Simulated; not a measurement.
Wanted: a high index with no absorption in the visible (onset over 3.2 eV), as computed with an electronic-structure code, LDA, independent particles, without spin-orbit coupling.

Problem. Which candidate fits best?
A. PbS (Fm-3m)
B. As2Pt (Pa-3)
C. CdS (P6_3mc)
D. HfO2 (P2_1/c)
E. CdI2 (P-3m1)

Solution. D. HfO2: onset 4.43 eV, n(1550 nm) = 2.32, ε∞ 5.33/5.35/5.03; CdI2: onset 2.45 eV, n(1550 nm) = 2.57, ε∞ 6.47/6.29; CdS: onset 0.96 eV, n(1550 nm) = 2.77, ε∞ 7.03/7.08; As2Pt: onset 0.99 eV, n(1550 nm) = 5.75, ε∞ 27.22; PbS: onset 0.44 eV, n(1550 nm) = 4.65, ε∞ 20.72. Onset means α over 10⁴ cm⁻¹ along the first axis, or the direct gap if that lies higher, at a semilocal gap, which is as a rule too small; an indirect gap lets a real crystal absorb weakly lower down.

Measured cost of this study's runs, whether or not they are used above (cutoff 420 eV), on shared hosts:

| run | level | formula | atoms | k-mesh | dense mesh | hardware | wall time |
| --- | --- | --- | --- | --- | --- | --- | --- |
| SCF and bands | PBE | CdI2 | 3 | 6×6×4 | – | 4 threads of Arm Neoverse V1 | 5.6 s |
| SCF and optical response | LDA | CdI2 | 3 | 6×6×4 | 9×9×4 | 4 threads of Arm Neoverse V1 | 90 s |
| SCF and bands | PBE | CdS | 4 | 6×6×4 | – | 4 threads of Arm Neoverse N1 | 7.7 s |
| SCF and optical response | LDA | CdS | 4 | 6×6×4 | 9×9×4 | 4 threads of Arm Neoverse N1 | 2.1 min |
| SCF and bands | PBE | As2Pt | 12 | 4×4×4 | – | 8 threads of Arm Neoverse V1 | 7.8 s |
| SCF and optical response | LDA | As2Pt | 12 | 4×4×4 | 4×4×4 | 8 threads of Arm Neoverse V1 | 86 s |
| SCF and bands | PBE | HfO2 | 12 | 5×5×5 | – | 4 threads of Arm Neoverse V2 | 13 s |
| SCF and optical response | LDA | HfO2 | 12 | 5×5×5 | 4×4×4 | 4 threads of Arm Neoverse V2 | 2.3 min |
| SCF and bands | PBE | PbS | 2 | 7×7×7 | – | 4 threads of Intel Xeon Platinum 8488C (Sapphire Rapids) | 4.9 s |
| SCF and optical response | LDA | PbS | 2 | 7×7×7 | 8×8×8 | 4 threads of Intel Xeon Platinum 8488C (Sapphire Rapids) | 6.2 s |
